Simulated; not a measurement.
# AlN (F-43m): Nb_Al, q = +1, part 2 of 2

One charge state (+1) of a substitutional impurity in AlN (F-43m), run in a cell of 54 host atoms with 1 Al taken out and 1 Nb put in.

Plane-wave PAW DFT, r2SCAN; relaxation and single points of a defect supercell at fixed charge in a uniform background.

So far: The structure; Relaxing the atoms, r2SCAN.

### Step 3. Single point on the relaxed structure

Level of this step: plane-wave PAW DFT, r2SCAN; single point of a charged defect supercell on the structure relaxed with r2SCAN; PAW set soft_1.

Defect states can disperse in a cell of this size, so the energy is taken again at a 2×2×2 shifted mesh, on the relaxed structure. This run also reports how far each state near the gap is spread, and the spin density at the nuclei.

The sampling is now a 2×2×2 shifted mesh.

The input, qp1_M1.point/input.yaml:

```yaml
crystal:
  checkpoint: "../qp1_M1.relax.run"
  host: checkpoint
total_charge: 1
basis:
  ecutwfc: 500
  xc_grid: 2
hamiltonian:
  xc: r2scan
  pseudopotentials: { kind: paw, paw: { folder: soft_1 } }
kpoints:
  mp_grid: { grid: [2, 2, 2], shift: [0.5, 0.5, 0.5] }
magnetization:
  spin_polarized: true
  initial_magnetization: 1
  spin_locking: { lock_magnetization: hard }
scf:
  occupations: { method: fermi_dirac, width: 0.01 }
  max_iter: 80
output:
  forces: true
  eigenvalues: true
  charged_corrections:
    epsilon: 4.64
    static_epsilon: 8.51
    defect_position: [0.333333, 0.666667, 0.666667]
  eigenstates: { localisation: true }
  populations: true
  efg: {}
checkpoint:
  read: "../qp1_M1.relax.run"
  write: "../qp1_M1.point.run"
  compress: false
  write_wavefunctions: false
  write_every: 100000
```

Run with:

```
$ dft run input.yaml --threads 4 --pin off --max-ram 7536MiB --backend cpu --events-out ev --progress --plain --runs-dir out
```

Numbers of over 12 decimals in the logs are rounded to 6 here.

Log:

```text
[...]
crystal.checkpoint: the structure is that of <dir>, a `relax` run, at its step 9: its result, under r2scan at a charge of 1 e; 54 atoms read, 1 with a starting moment; crystal.structure_sha256 for this input is
Nb: output.efg is read without spin–orbit coupling, which moves field gradients at and beside such atoms by some per cent and up to a factor of two; PAW files take it under magnetization.noncollinear and magnetization.spin_orbit
[...]
Crystal: 54 atoms, lattice volume = 563.102 Å³
Basis set: ecut = 500 eV, 14331 PW (Γ), exchange–correlation on 144×144×144 points (8 copies of the dense FFT grid, shifted against one another)
Bands: 167, of which v1, the nominal top of the filled ones, is band 113 counted from 1 (112 counted from 0)
Symmetry: 1 space group operations
[...]
k-points: 4 of 8 (time reversal used)
[...]
Stability of the state it starts from, as read at its close in the collinear treatment: not read, because the mixer in use, unlike msr1, does not test its closes by its own steps (another_mixer); its run was given moments
Starting moments: Σ|m| = 1 μB on 1 of 54 sites; this step starts from the density that it was given
[...]
SCF iter  14: F=-29097.209788 eV  HF=-29097.209788 eV  |F-HF|=2.84e-10  |Δ(HF+E_count)|=   6.82e-9  Δρ=3.78e-7 (↑3.78e-7 ↓3.68e-7)  dr2=2.01e-9  dr2_τ=2.87e-11  dr2_m=4.56e-11  M=1.000 μB ∫|m|=1.113 μB  ethr=5.37e-12  ⟨swp⟩=3.4  Hψ=3409  notcnv=0
SCF 1 converged in 14 iterations: F = -29097.209788 eV  dr2 = 2.01e-9
[...]
this state was not tested for a lower state beside it, because the mixer in use, unlike msr1, does not test its closes by its own steps (another_mixer; see scf.mixing.algorithm and scf.lower_state_search)
SCF converged after 14 iterations
Magnetization: 1.0000 μB (113.0000 up, 112.0000 down)
Absolute magnetization: 1.1169 μB (∫|ρ↑−ρ↓|, with the PAW one-centre terms)
[...]
Per-site moments (μB) at R_I (Å): [(7.143183391065215e-5, 0.778862), (3.111608679177837e-5, 0.778038), (2.2399614651778483e-5, 0.778491), [... 51 left out ...]
Free energy (F): -29097.209788 eV
[...]
Internal energy: -29097.209788 eV  (E = F + TS)
E sigma→0 (E₀):  -29097.209788 eV
Fermi energy:    10.621887 (↑ 10.621887, ↓ 9.028715) eV
[...]
--- Forces (eV/Å), atoms counted from 1 ---
  atom   1  Al     0.03605635     0.05467795     0.04701897
  atom   2  N     -0.04364986    -0.04477014    -0.03592047
  [... 10 atoms left out ...]
  atom  13  Al     0.04476107     0.03169221     0.05541743
  [... 4 atoms left out ...]
  atom  18  N     -0.03014306    -0.12861389    -0.00950649
  [... 4 atoms left out ...]
  atom  23  Al     0.02212176     0.05257173     0.01293483
  [... 6 atoms left out ...]
  atom  30  N     -0.01866975    -0.11477435    -0.03234422
  atom  31  Al     0.02818630     0.01173151     0.03357920
  [... 2 atoms left out ...]
  atom  34  N      0.00030123    -0.13571151    -0.02499326
  atom  35  Nb    -0.03843194     0.21326616    -0.03319895
  atom  36  N      0.01788252    -0.00949418     0.02156400
  [... 14 atoms left out ...]
  atom  51  Al     0.05010288     0.03017444     0.04470888
  [... 1 atom left out ...]
  atom  53  Al     0.03486139     0.01385264     0.02036553
  [... 1 atom left out ...]
  max |Σ_I F_I| component: 6.07e-3 eV/Å
--- PAW observables at the nuclei: V_zz in 10²¹ V/m², potentials from the cell's mean, atoms counted from 1 ---
  [... 24 lines on atoms farther from the defect left out ...]
  atom  13  Al V_zz =    +1.188579   η = 0.6130   by run symmetry: allowed
            electrostatic potential = -1231.226396 V   contact ρ = 10108.112295 e/Å³   contact ρ_s (e/Å³): all electrons -0.005139, valence -0.004348
  [... 8 lines on atoms farther from the defect left out ...]
  atom  18  N  V_zz =    +1.072211   η = 0.3904   by run symmetry: allowed
[...]
atom  23  Al V_zz =    +1.166136   η = 0.3327   by run symmetry: allowed
[...]
atom  30  N  V_zz =    +1.180186   η = 0.6510   by run symmetry: allowed
[...]
atom  31  Al V_zz =    +0.864398   η = 0.6092   by run symmetry: allowed
[...]
atom  34  N  V_zz =    +1.098932   η = 0.5739   by run symmetry: allowed
[...]
atom  35  Nb V_zz =   +11.731834   η = 0.1816   by run symmetry: allowed
[...]
atom  36  N  V_zz =    +1.047162   η = 0.1387   by run symmetry: allowed
[...]
atom  51  Al V_zz =    +1.254437   η = 0.6139   by run symmetry: allowed
[...]
atom  53  Al V_zz =    +0.869208   η = 0.6331   by run symmetry: allowed
[...]
--- Charged-cell corrections in eV (Makov–Payne, q = +1.000 e, ε = 4.640 of the electrons, 8.510 with the ions) ---
[...]
E_corr1          = +0.542727  (monopole, q²α_M/2εL)
  F Makov-Payne    = n/a  (the rows are of the electrons' constant alone; dft place-levels tells what screens the charge)
[...]
--- Band table (eV; the first three rows and the last of 8) ---
[...]
[... further k-points left out ...]
--- Löwdin populations: 54 sites ---
  site symbol       q [e]    m [muB]
     0     Al      1.8781     0.0007
     1      N      6.0390     0.0001
  [... 10 atoms left out ...]
    12     Al      1.8864     0.0036
  [... 4 atoms left out ...]
    17      N      5.8915     0.0102
  [... 4 atoms left out ...]
    22     Al      1.8858     0.0039
  [... 6 atoms left out ...]
    29      N      5.8864     0.0011
    30     Al      1.8908     0.0085
  [... 2 atoms left out ...]
    33      N      5.8894     0.0074
    34     Nb     11.8521     0.8582
    35      N      5.8936     0.0121
  [... 14 atoms left out ...]
    50     Al      1.8862     0.0032
  [... 1 atom left out ...]
    52     Al      1.8914     0.0089
  [... 1 atom left out ...]
  spilling = 0.007543 (of n_electrons = 225.000000)
```

Run time: 2.5 min. Hardware: 4 threads of Arm Neoverse V1, shared host; peak memory 3 GiB.

Under r2SCAN at a 2×2×2 shifted mesh the largest force component on this structure is 0.21 eV/Å, so it isn't at rest in these settings.

From eigenstates.tsv, first k-point; energies on the run's zero. The participation number counts the atoms that a state is spread over, of 54; bands count from 0.

| spin | band | energy (eV) | occupation | participation | largest share on | share |
| --- | --- | --- | --- | --- | --- | --- |
| down | 106 | 6.677 | 1.00 | 26.4 | N50 | 0.08 |
| down | 107 | 6.694 | 1.00 | 28.7 | N26 | 0.05 |
| down | 108 | 6.783 | 1.00 | 32.1 | N44 | 0.05 |
| down | 109 | 6.787 | 1.00 | 32.5 | N40 | 0.05 |
| down | 110 | 7.008 | 1.00 | 26.8 | N44 | 0.06 |
| down | 111 | 7.011 | 1.00 | 27.2 | N40 | 0.06 |
| down | 112 | 11.233 | 0.00 | 3.3 | Nb35 | 0.54 |
| down | 113 | 11.604 | 0.00 | 11.0 | Nb35 | 0.27 |
| down | 114 | 11.702 | 0.00 | 9.9 | Nb35 | 0.29 |
| down | 115 | 11.817 | 0.00 | 8.7 | Nb35 | 0.31 |
| down | 116 | 12.079 | 0.00 | 4.0 | Nb35 | 0.48 |
| up | 107 | 6.691 | 1.00 | 28.6 | N26 | 0.05 |
| up | 108 | 6.778 | 1.00 | 32.0 | N40 | 0.05 |
| up | 109 | 6.780 | 1.00 | 31.9 | N44 | 0.05 |
| up | 110 | 7.006 | 1.00 | 26.7 | N2 | 0.06 |
| up | 111 | 7.007 | 1.00 | 26.7 | N40 | 0.06 |
| up | 112 | 10.299 | 1.00 | 2.7 | Nb35 | 0.59 |
| up | 113 | 10.812 | 0.00 | 2.9 | Nb35 | 0.58 |
| up | 114 | 11.487 | 0.00 | 9.4 | Nb35 | 0.29 |
| up | 115 | 11.650 | 0.00 | 9.2 | Nb35 | 0.30 |
| up | 116 | 11.706 | 0.00 | 9.4 | Nb35 | 0.29 |
| up | 117 | 12.311 | 0.00 | 47.9 | Nb35 | 0.05 |

Under r2SCAN at the first k-point of a 2×2×2 shifted mesh, the highest filled state is spin up, spread over 3 of 54 atoms, and the lowest empty one, 0.51 eV above it, is spin up, spread over 3 of 54 atoms.

Löwdin populations of the atoms near the centre, and their excess over far atoms of the same element, which can also hold differences between inequivalent host sites (the log counts sites from 0):

```
atom  distance from the centre (Å)  electrons  excess
Nb35                          0.04     11.852       -
 N36                          1.98      5.894  -0.149
 N34                          2.00      5.889  -0.153
 N18                          2.00      5.891  -0.151
 N30                          2.01      5.886  -0.156
Al23                          3.12      1.886   0.009
Al53                          3.13      1.891   0.015
Al31                          3.13      1.891   0.014
```

The largest moments in the atoms' spheres: Nb35 0.42, N36 0.01, N18 0.01, N34 0.01, N30 0.00, Al53 0.00 μB.

Isotropic hyperfine couplings from the contact spin densities (Fermi contact term with core polarisation, no dipolar part), the largest:

```csv
atom,isotope,distance from the centre (Å),contact spin density (e/Å³),A (MHz)
Nb35,93Nb,0.04,-1.85,-300.9
Al53,27Al,3.13,0.159,27.4
Al17,27Al,3.15,0.153,26.4
Al31,27Al,3.13,0.152,26.3
Al33,27Al,3.15,0.143,24.6
Al5,27Al,3.14,0.138,23.9
Al21,27Al,3.14,0.137,23.7
Al25,27Al,3.15,0.130,22.4
Al47,27Al,3.14,0.126,21.8
N54,14N,4.76,0.0509,2.4
```

From the caveats of place-levels on the r2SCAN run of this state at a 2×2×2 shifted mesh, each cut to its opening words:

- charge +1 (1 μB): it parts from the run at its places by a charge that spreads by about 2.5 Å along one vector (1.3 Å or more is wide), by its potential at epsilon 4.64, taken [...]
- charge +1 (1 μB): flagged: stability check not made

### Step 4. Outcome

```
charge                                                                 : +1
total moment                                                           : 1.00 μB, locked in the input
energy gained in the first finished relaxation of this state as set up : 2.16 eV, from the randomly displaced start
largest displacement from the ideal sites                              : 0.12 Å
neighbours of Nb35                                                     : N 1.99, N 1.99, N 2.00, N 2.01, Al 3.11, Al 3.12, Al 3.12, Al 3.13, Al 3.13, Al 3.14, Al 3.14, Al 3.15, Al 3.15, Al 3.15 Å
correction by place-levels, image charge and alignment (r2SCAN)        : 0.68 eV
move of Nb35 off its site                                              : 0.04 Å
highest filled state at the first k-point                              : spin up, spread over 3 of 54 atoms
lowest empty state at the first k-point                                : 0.51 eV above it, spin up, spread over 3 of 54 atoms
```

What this shows: At charge +1 the cell relaxes by 2.16 eV from its start (a figure that depends in part on that start) in its first finished relaxation; after the last one (r2SCAN) atoms stand up to 0.12 Å from the ideal sites; at the first k-point the highest filled state is spread over 3 of 54 atoms and the lowest empty one lies 0.51 eV above it. place-levels (r2SCAN) holds charge +1 at 1 μB, and puts (+2/+1) at 2.54 eV and (+1/0) at 3.38 eV above the valence top, with a gap of 3.92 eV. The energy fell by 2.161 eV from the randomly displaced start; against the sites as typed, N30 ends farthest off, by 0.12 Å, once the mean shift is taken out. Against a neutral run at the same places, place-levels reads the difference in charge as wide (2.48 Å where it is widest against the cell, wide from 1.31 Å); the carrier so read can be that of either run. Keep in mind: r2SCAN makes the gap too small and tends to spread out bound carriers; force components of up to 0.21 eV/Å remain in a run at the final settings.

[Logs are printed without paths, hosts, clocks, repeated set-up lines and the standing remarks that a program may print on its own settings, such as how far it seeks lower states.]

[Hosts, paths, dates, database ids (printed as entryN), source tags and the programs' standing remarks are cut or masked in the printed files.]

[A defect's name tells the site on which it was built; relaxed atoms can leave that site.]

[For some hosts the program warned that the k-mesh of the response run may be too coarse for force constants and the static dielectric constant; such warnings are not shown here.]
